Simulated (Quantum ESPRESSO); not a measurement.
# Monolayer H-MoS2: surface electronic structure, part 5 of 10

How far below the vacuum do the levels of monolayer H-MoS2 lie, and where along the normal do they sit?

What experiments report for this system:
- Band energy, valence band maximum at K above that at Gamma: 0.16 eV (scanning tunnelling spectroscopy; monolayer grown on HOPG; 77 K; Difference of STS thresholds assigned to K and Gamma; monolayer on graphite). “Determination of band alignment in the single-layer MoS2/WSe2 heterojunction”, 2015, pmc:4518320.
- Spin–orbit splitting, valence band splitting at K: 144 meV (ARPES, EDC fit, hv=31 eV; MBE-grown epitaxial monolayer islands on graphene/Ir(111); 20 K; From a fit to the energy distribution curve at K; supported on graphene/Ir(111)). “Narrow photoluminescence peak of epitaxial MoS2 on graphene/Ir(111)”, 2018, arxiv:1809.01886.
- Work function, bare monolayer, from secondary electron cutoff: 4.5 eV (UPS secondary electron cutoff; CVD monolayer on sapphire, annealed in vacuum; CVD monolayer on sapphire, annealed at 300 °C; work function depends on doping and residual contamination). “Type‐I Energy Level Alignment at the PTCDA—Monolayer MoS2 Interface Promotes Resonance Energy Transfer and Luminescence Enhancement”, 2021, pmc:8224443.

Quantum ESPRESSO 7.5; DFT, PBE, plane waves, ultrasoft GBRV pseudopotentials, scalar-relativistic (the session's first sound run).

So far. Step 2 (The crystal that the slab is cut from: self-consistent …): At this level the gap is 0.96 eV on the k-mesh of the self-consistent run, which can miss the band edges.

### 6. Self-consistent run

The self-consistent run comes first.

Input file scf.in:

```
&control
  calculation = 'scf'
  prefix = 'pes'
  outdir = './tmp'
  pseudo_dir = './pp'
  tprnfor = .true.
/
&system
  ibrav = 0
  nat = 3
  ntyp = 2
  ecutwfc = 40.0
  ecutrho = 200.0
  occupations = 'smearing'
  nbnd = 21
  smearing = 'fd'
  degauss = 0.00147
/
&electrons
  conv_thr = 3e-09
  mixing_beta = 0.3
  electron_maxstep = 120
  mixing_mode = 'local-TF'
/
ATOMIC_SPECIES
S 32.0600 s_pbe_v1.4.uspp.F.UPF
Mo 95.9500 mo_pbe_v1.uspp.F.UPF
CELL_PARAMETERS angstrom
 3.152601260 0.000000000 0.000000000
 -1.576300630 2.730232780 0.000000000
 0.000000000 0.000000000 18.081150000
ATOMIC_POSITIONS crystal
S 0.000000000 0.000000000 0.586607180
Mo 0.666666670 0.333333330 0.499942170
S 0.000000000 0.000000000 0.413280580
K_POINTS automatic
12 12 1 0 0 0
```

On the command line:

```console
OMP_NUM_THREADS=1 mpirun -n 8 pw.x -nk 8 -in scf.in > scf.out
```

Output:

```text
[banner, memory and clock lines left out]
Program PWSCF v.7.5 starts

          URL

     Message from routine setup:
     using ibrav=0 with symmetry is DISCOURAGED, use correct ibrav instead

     G-vector sticks info

     bravais-lattice index     =            0
     lattice parameter (alat)  =       5.9576  a.u.
     unit-cell volume          =    1050.2468 (a.u.)^3
     number of atoms/cell      =            3
     number of atomic types    =            2
     number of electrons       =        26.00
     number of Kohn-Sham states=           21
     kinetic-energy cutoff     =      40.0000  Ry
     charge density cutoff     =     200.0000  Ry
     scf convergence threshold =      3.0E-09
     mixing beta               =       0.3000
     number of iterations used =            8  local-TF  mixing
     Exchange-correlation= SLA  PW   PBE  PBE
                           (   1   4   3   4   0   0   0)

     celldm(1)=   5.957553  celldm(2)=   0.000000  celldm(3)=   0.000000
     celldm(4)=   0.000000  celldm(5)=   0.000000  celldm(6)=   0.000000

     crystal axes: (cart. coord. in units of alat)
               a(1) = (   1.000000   0.000000   0.000000 )
               a(2) = (  -0.500000   0.866025   0.000000 )
               a(3) = (   0.000000   0.000000   5.735311 )

     reciprocal axes: (cart. coord. in units 2 pi/alat)
               b(1) = (  1.000000  0.577350 -0.000000 )
               b(2) = (  0.000000  1.154701  0.000000 )
               b(3) = (  0.000000 -0.000000  0.174358 )

     PseudoPot. # 1 for S  read from file:
     ./pp/s_pbe_v1.4.uspp.F.UPF
     Pseudo is Ultrasoft + core correction, Zval =  6.0
     Generated by new atomic code, or converted to UPF format
     Using radial grid of  907 points,  6 beta functions with:
                l(1) =   0
                l(2) =   0
                l(3) =   1
                l(4) =   1
                l(5) =   2
                l(6) =   2
     Q(r) pseudized with  8 coefficients,  rinner =    1.300   1.300   1.300
                                                       1.300   1.300

     PseudoPot. # 2 for Mo read from file:
     ./pp/mo_pbe_v1.uspp.F.UPF
     Pseudo is Ultrasoft + core correction, Zval = 14.0
     Generated by new atomic code, or converted to UPF format
     Using radial grid of  889 points,  6 beta functions with:
                l(1) =   0
                l(2) =   0
                l(3) =   1
                l(4) =   1
                l(5) =   2
                l(6) =   2
     Q(r) pseudized with  6 coefficients,  rinner =    1.000   1.000   1.000
                                                       1.000   1.000

     atomic species   valence    mass     pseudopotential
     S                 6.00    32.06000     S ( 1.00)
     Mo               14.00    95.95000     Mo( 1.00)

      6 Sym. Ops. (no inversion) found

   Cartesian axes

     site n.     atom                  positions (alat units)
         1        S      tau(   1) = (   0.0000000   0.0000000   3.3643749  )
         2        Mo     tau(   2) = (   0.5000000   0.2886751   2.8673240  )
         3        S      tau(   3) = (   0.0000000   0.0000000   2.3702928  )

     number of k points=    19  Fermi-Dirac smearing, width (Ry)=  0.0015
                       cart. coord. in units 2pi/alat
        k(    1) = (   0.0000000   0.0000000   0.0000000), wk =   0.0138889
        k(    2) = (   0.0000000   0.0962250   0.0000000), wk =   0.0833333
        k(    3) = (   0.0000000   0.1924501   0.0000000), wk =   0.0833333
        k(    4) = (   0.0000000   0.2886751   0.0000000), wk =   0.0833333
        k(    5) = (   0.0000000   0.3849002   0.0000000), wk =   0.0833333
        k(    6) = (   0.0000000   0.4811252   0.0000000), wk =   0.0833333
        k(    7) = (   0.0000000  -0.5773503   0.0000000), wk =   0.0416667
        k(    8) = (   0.0833333   0.1443376   0.0000000), wk =   0.0833333
        k(    9) = (   0.0833333   0.2405626   0.0000000), wk =   0.1666667
        k(   10) = (   0.0833333   0.3367877   0.0000000), wk =   0.1666667
        k(   11) = (   0.0833333   0.4330127   0.0000000), wk =   0.1666667
        k(   12) = (   0.0833333   0.5292377   0.0000000), wk =   0.1666667
        k(   13) = (   0.1666667   0.2886751   0.0000000), wk =   0.0833333
        k(   14) = (   0.1666667   0.3849002   0.0000000), wk =   0.1666667
        k(   15) = (   0.1666667   0.4811252   0.0000000), wk =   0.1666667
        k(   16) = (   0.1666667   0.5773503   0.0000000), wk =   0.0833333
        k(   17) = (   0.2500000   0.4330127   0.0000000), wk =   0.0833333
        k(   18) = (   0.2500000   0.5292377   0.0000000), wk =   0.1666667
        k(   19) = (   0.3333333   0.5773503   0.0000000), wk =   0.0277778

     Dense  grid:    50319 G-vectors     FFT dimensions: (  27,  27, 160)

     Smooth grid:    35723 G-vectors     FFT dimensions: (  24,  24, 144)

     Initial potential from superposition of free atoms

     starting charge      25.9989, renormalised to      26.0000

     negative rho (up, down):  2.424E-03 0.000E+00
     Starting wfcs are   21 randomized atomic wfcs

     per-process dynamical memory:    50.8 Mb

     Self-consistent Calculation

     iteration #  1     ecut=    40.00 Ry     beta= 0.30
     Davidson diagonalization with overlap
     ethr =  1.00E-02,  avg # of iterations =  6.3

     Threshold (ethr) on eigenvalues was too large:
     Diagonalizing with lowered threshold

     Davidson diagonalization with overlap
     ethr =  4.14E-04,  avg # of iterations =  3.9

     negative rho (up, down):  1.348E-03 0.000E+00

     total energy              =    -187.75392713 Ry
     estimated scf accuracy    <       0.12406929 Ry

     iteration #  2     ecut=    40.00 Ry     beta= 0.30
     Davidson diagonalization with overlap
     ethr =  4.77E-04,  avg # of iterations =  1.1

     negative rho (up, down):  7.969E-05 0.000E+00

     total energy              =    -187.71600783 Ry
     estimated scf accuracy    <       0.08938131 Ry

     iteration #  3     ecut=    40.00 Ry     beta= 0.30
     Davidson diagonalization with overlap
     ethr =  3.44E-04,  avg # of iterations =  2.9

     negative rho (up, down):  8.493E-05 0.000E+00

     total energy              =    -187.73176961 Ry
     estimated scf accuracy    <       0.01031200 Ry

     iteration #  4     ecut=    40.00 Ry     beta= 0.30
     Davidson diagonalization with overlap
     ethr =  3.97E-05,  avg # of iterations =  4.5

     negative rho (up, down):  4.347E-05 0.000E+00

     total energy              =    -187.73181898 Ry
[...]
estimated scf accuracy    <       0.00095976 Ry

     iteration #  8     ecut=    40.00 Ry     beta= 0.30
     Davidson diagonalization with overlap
     ethr =  3.69E-06,  avg # of iterations =  7.8

     negative rho (up, down):  2.460E-03 0.000E+00

     total energy              =    -187.73099383 Ry
     estimated scf accuracy    <       0.00050932 Ry

     iteration #  9     ecut=    40.00 Ry     beta= 0.30
     Davidson diagonalization with overlap
     ethr =  1.96E-06,  avg # of iterations =  2.8

     negative rho (up, down):  3.181E-03 0.000E+00

     total energy              =    -187.73104769 Ry
     estimated scf accuracy    <       0.00017015 Ry

     iteration # 10     ecut=    40.00 Ry     beta= 0.30
     Davidson diagonalization with overlap
     ethr =  6.54E-07,  avg # of iterations =  4.8

     negative rho (up, down):  2.560E-03 0.000E+00

     total energy              =    -187.73109789 Ry
     estimated scf accuracy    <       0.00006994 Ry

     iteration # 11     ecut=    40.00 Ry     beta= 0.30
     Davidson diagonalization with overlap
     ethr =  2.69E-07,  avg # of iterations =  1.4

     negative rho (up, down):  2.506E-03 0.000E+00

     total energy              =    -187.73109036 Ry
     estimated scf accuracy    <       0.00002354 Ry

     iteration # 12     ecut=    40.00 Ry     beta= 0.30
     Davidson diagonalization with overlap
     ethr =  9.06E-08,  avg # of iterations =  2.1

     negative rho (up, down):  2.478E-03 0.000E+00

     total energy              =    -187.73109536 Ry
     estimated scf accuracy    <       0.00000014 Ry

     iteration # 13     ecut=    40.00 Ry     beta= 0.30
     Davidson diagonalization with overlap
     ethr =  5.21E-10,  avg # of iterations =  4.9

     negative rho (up, down):  2.469E-03 0.000E+00

     total energy              =    -187.73109557 Ry
     estimated scf accuracy    <       0.00000006 Ry

     iteration # 14     ecut=    40.00 Ry     beta= 0.30
     Davidson diagonalization with overlap
     ethr =  2.16E-10,  avg # of iterations =  1.6

     negative rho (up, down):  2.467E-03 0.000E+00

     total energy              =    -187.73109558 Ry
     estimated scf accuracy    <       0.00000001 Ry

     iteration # 15     ecut=    40.00 Ry     beta= 0.30
     Davidson diagonalization with overlap
     ethr =  4.31E-11,  avg # of iterations =  3.1

     negative rho (up, down):  2.467E-03 0.000E+00

     total energy              =    -187.73109557 Ry
     estimated scf accuracy    <       0.00000003 Ry

     iteration # 16     ecut=    40.00 Ry     beta= 0.30
     Davidson diagonalization with overlap
     ethr =  4.31E-11,  avg # of iterations =  2.3

     negative rho (up, down):  2.467E-03 0.000E+00

     End of self-consistent calculation

          k = 0.0000 0.0000 0.0000 (  4395 PWs)   bands (ev):

   -61.1938 -35.3461 -35.1056 -35.1056 -14.5091 -13.1991  -6.0225  -2.9089
    -2.9089  -2.1918  -1.7839  -1.7839  -0.4171   2.5081   2.5081   2.7463
     2.7464   4.6319   5.0216   5.6256   6.1959

          k = 0.0000 0.0962 0.0000 (  4421 PWs)   bands (ev):

   -61.1909 -35.3406 -35.1338 -35.1120 -14.4027 -13.1547  -5.9013  -3.1446
    -2.7979  -2.6431  -1.9528  -1.4978  -0.4602   2.3694   2.4481   2.6267
     2.6914   4.7871   5.1612   5.8426   6.6191

          k = 0.0000 0.1925 0.0000 (  4453 PWs)   bands (ev):

   -61.1832 -35.3254 -35.2099 -35.1294 -14.0997 -13.0285  -5.5966  -3.6844
    -3.2932  -2.4885  -2.3497  -1.4273  -0.6738   1.9759   2.3106   2.3506
     3.1082   5.2076   5.5692   6.2739   7.6696

          k = 0.0000 0.2887 0.0000 (  4462 PWs)   bands (ev):

   -61.1726 -35.3125 -35.3047 -35.1530 -13.6502 -12.8427  -5.3778  -4.1453
    -3.9615  -2.7934  -2.0565  -1.6921  -1.0940   1.8329   2.0827   2.6352
     3.5333   5.8658   6.2132   6.8454   8.1037

          k = 0.0000 0.3849 0.0000 (  4486 PWs)   bands (ev):

   -61.1621 -35.4135 -35.2839 -35.1765 -13.1438 -12.6380  -5.6291  -4.5827
    -4.2500  -3.1662  -2.0063  -1.6283  -1.3360   1.9525   2.0221   3.1211
     3.8365   6.6892   6.9764   7.4540   7.6527

          k = 0.0000 0.4811 0.0000 (  4482 PWs)   bands (ev):

   -61.1543 -35.4865 -35.2686 -35.1936 -12.7200 -12.4729  -6.0196  -5.0390
    -4.3631  -3.4079  -2.2045  -1.3367  -1.1510   1.9760   2.3376   3.4700
     3.9985   6.3808   7.4065   7.5644   8.4389

          k = 0.0000-0.5774 0.0000 (  4480 PWs)   bands (ev):

   -61.1514 -35.5130 -35.2630 -35.1998 -12.5492 -12.4085  -6.1880  -5.2083
    -4.4456  -3.4912  -2.2679  -1.2393  -0.9782   2.0189   2.5200   3.5780
     4.0471   5.8553   7.5334   7.9206   8.6215

          k = 0.0833 0.1443 0.0000 (  4450 PWs)   bands (ev):

   -61.1857 -35.3303 -35.1845 -35.1253 -14.1978 -13.0692  -5.6844  -3.5249
    -3.0750  -2.5962  -2.3479  -1.3112  -0.5887   2.0854   2.2231   2.4135
     3.0316   5.0726   5.4357   6.1519   7.4020

          k = 0.0833 0.2406 0.0000 (  4470 PWs)   bands (ev):

[...]
3.4989   5.6145   5.9670   6.6605   7.9815

          k = 0.0833 0.3368 0.0000 (  4479 PWs)   bands (ev):

[...]
3.8571   6.3817   6.7026   7.3128   8.1940

          k = 0.0833 0.4330 0.0000 (  4490 PWs)   bands (ev):

[...]
3.9895   6.9387   7.4454   7.4618   8.1052

          k = 0.0833 0.5292 0.0000 (  4505 PWs)   bands (ev):

[...]
3.8783   6.1072   7.9469   8.1039   8.6551

          k = 0.1667 0.2887 0.0000 (  4482 PWs)   bands (ev):

[...]
3.9219   6.2746   6.6044   7.2669   8.6402

          k = 0.1667 0.3849 0.0000 (  4487 PWs)   bands (ev):

[...]
4.1501   7.0965   7.4119   7.8130   8.1026

          k = 0.1667 0.4811 0.0000 (  4503 PWs)   bands (ev):

[...]
4.1806   6.7172   8.1962   8.2359   8.8994

          k = 0.1667 0.5774 0.0000 (  4534 PWs)   bands (ev):

   -61.1490 -35.4798 -35.2639 -35.2582 -12.4226 -12.3294  -5.7893  -5.4913
    -4.3179  -3.5014  -2.6863  -2.2687  -0.6344   1.9017   2.8048   3.1815
     4.1486   6.2400   8.7802   8.8219   9.1261

          k = 0.2500 0.4330 0.0000 (  4508 PWs)   bands (ev):

   -61.1514 -35.4381 -35.2777 -35.2631 -12.5794 -12.3851  -5.5098  -5.3183
    -3.9442  -3.6208  -3.2707  -1.9984  -0.8407   1.8927   2.5951   2.7830
     4.3610   7.2207   7.9835   8.2369   8.6327

          k = 0.2500 0.5292 0.0000 (  4531 PWs)   bands (ev):

   -61.1476 -35.4431 -35.3184 -35.2555 -12.3495 -12.2810  -5.6729  -5.3869
    -4.1827  -3.5588  -3.4164  -2.3446  -0.5264   1.6812   2.8106   3.0388
     4.5101   6.7210   7.8921   8.9367   9.4962

          k = 0.3333 0.5774 0.0000 (  4548 PWs)   bands (ev):

   -61.1461 -35.4124 -35.3663 -35.2527 -12.2666 -12.2374  -5.8232  -4.9881
    -4.4557  -3.8918  -3.2543  -2.5394  -0.3344   1.4472   2.7042   3.2879
     4.6796   6.9647   7.2541   9.2528  10.1315

     the Fermi energy is     0.2451 ev

!    total energy              =    -187.73109558 Ry
     estimated scf accuracy    <          1.2E-10 Ry
     smearing contrib. (-TS)   =      -0.00000000 Ry
     internal energy E=F+TS    =    -187.73109558 Ry

     The total energy is F=E-TS. E is the sum of the following terms:
     one-electron contribution =    -975.54783046 Ry
     hartree contribution      =     488.78552741 Ry
     xc contribution           =     -36.31006560 Ry
     ewald contribution        =     335.34127307 Ry

     convergence has been achieved in  16 iterations

     negative rho (up, down):  2.467E-03 0.000E+00

     Forces acting on atoms (cartesian axes, Ry/au):

     atom    1 type  1   force =     0.00000000    0.00000000    0.00403076
     atom    2 type  2   force =     0.00000000    0.00000000    0.00004235
     atom    3 type  1   force =     0.00000000   -0.00000000   -0.00407312

     Total force =     0.005731     Total SCF correction =     0.000017

     XML data file, charge density, pseudopotentials, collected wavefunctions

                                        0.00s GPU  (     212 calls)
```

Wall time 24 s (8 MPI ranks of Arm Neoverse N1, shared host).

This step gave:

| Property | Result |
| --- | --- |
| free energy | -2554.2117 eV |

### 7. Planar potential and vacuum level

pp.x writes the bare plus Hartree potential and average.x takes its planar mean, whose flat part in the vacuum is the vacuum level.

Input file pp.in:

```
&inputpp
  prefix = 'pes'
  outdir = './tmp'
  filplot = 'v.dat'
  plot_num = 11
/
```

Input file average.in:

```
1
v.dat
1.0
400
3
3.779
```

On the command line:

```console
OMP_NUM_THREADS=1 pp.x -in pp.in > pp.out
OMP_NUM_THREADS=1 average.x < average.in > average.out
```

Output:

```text
[banner, memory and clock lines left out]
Program POST-PROC v.7.5 starts

          URL

     ./tmp/pes.save/

     IMPORTANT: XC functional enforced from input :
     Exchange-correlation= PBE
                           (   1   4   3   4   0   0   0)
     Any further DFT definition will be discarded
     Please, verify this is what you really want

     G-vector sticks info

     negative rho (up, down):  2.467E-03 0.000E+00

     Calling punch_plot, plot_num =  11
     Writing data to file  v.dat
     Message from routine chdens:
     namelist plot not found or invalid, exiting
```

Wall time 2.4 s (1 MPI rank).

Numbers from this step:

```yaml
ionisation_potential_upper_face: 5.921 eV
upper_vacuum_level_less_the_lowest_empty_level_kohn_sham_affinity: 4.139 eV
ionisation_potential_lower_face: 5.921 eV
```

From the valence-band maximum. Table of planar mean, electrostatic potential by z:

| z (Å) | planar mean, electrostatic potential (eV) |
| --- | --- |
| 0.0 | 5.92 |
| 0.5 | 5.92 |
| 1.0 | 5.92 |
| 1.5 | 5.92 |
| 2.0 | 5.92 |
| 2.5 | 5.92 |
| 3.0 | 5.92 |
| 3.5 | 5.92 |
| 4.0 | 5.92 |
| 4.5 | 5.92 |
| 5.0 | 5.90 |
| 5.5 | 5.81 |
| 6.0 | 5.42 |
| 6.5 | 3.49 |
| 7.0 | -5.03 |
| 7.5 | -13.6 |
| 8.0 | -7.01 |
| 8.5 | -12.2 |
| 9.0 | -27.5 |
| 9.5 | -15.2 |
| 10.0 | -6.08 |
| 10.5 | -13.3 |
| 11.0 | -7.16 |
| 11.5 | 2.81 |
| 12.0 | 5.28 |
| 12.5 | 5.79 |
| 13.0 | 5.89 |
| 13.5 | 5.91 |
| 14.0 | 5.92 |
| 14.5 | 5.92 |
| 15.0 | 5.92 |
| 15.5 | 5.92 |
| 16.0 | 5.92 |
| 16.5 | 5.92 |
| 17.0 | 5.92 |
| 17.5 | 5.92 |
| 18.0 | 5.92 |

(Part 5 of 10 ends here.)

[Logs are printed without paths, hosts, clocks, repeated set-up lines and the standing remarks that a program may print on its own settings, such as how far it seeks lower states.]

[Hosts, paths, dates, database ids (printed as entryN), source tags and the programs' standing remarks are cut or masked in the printed files.]

[Maps of the electrostatic potential energy from the unnamed code leave out the sawtooth potential of an applied field or a dipole correction, so their vacuum need not be flat; work functions include it.]
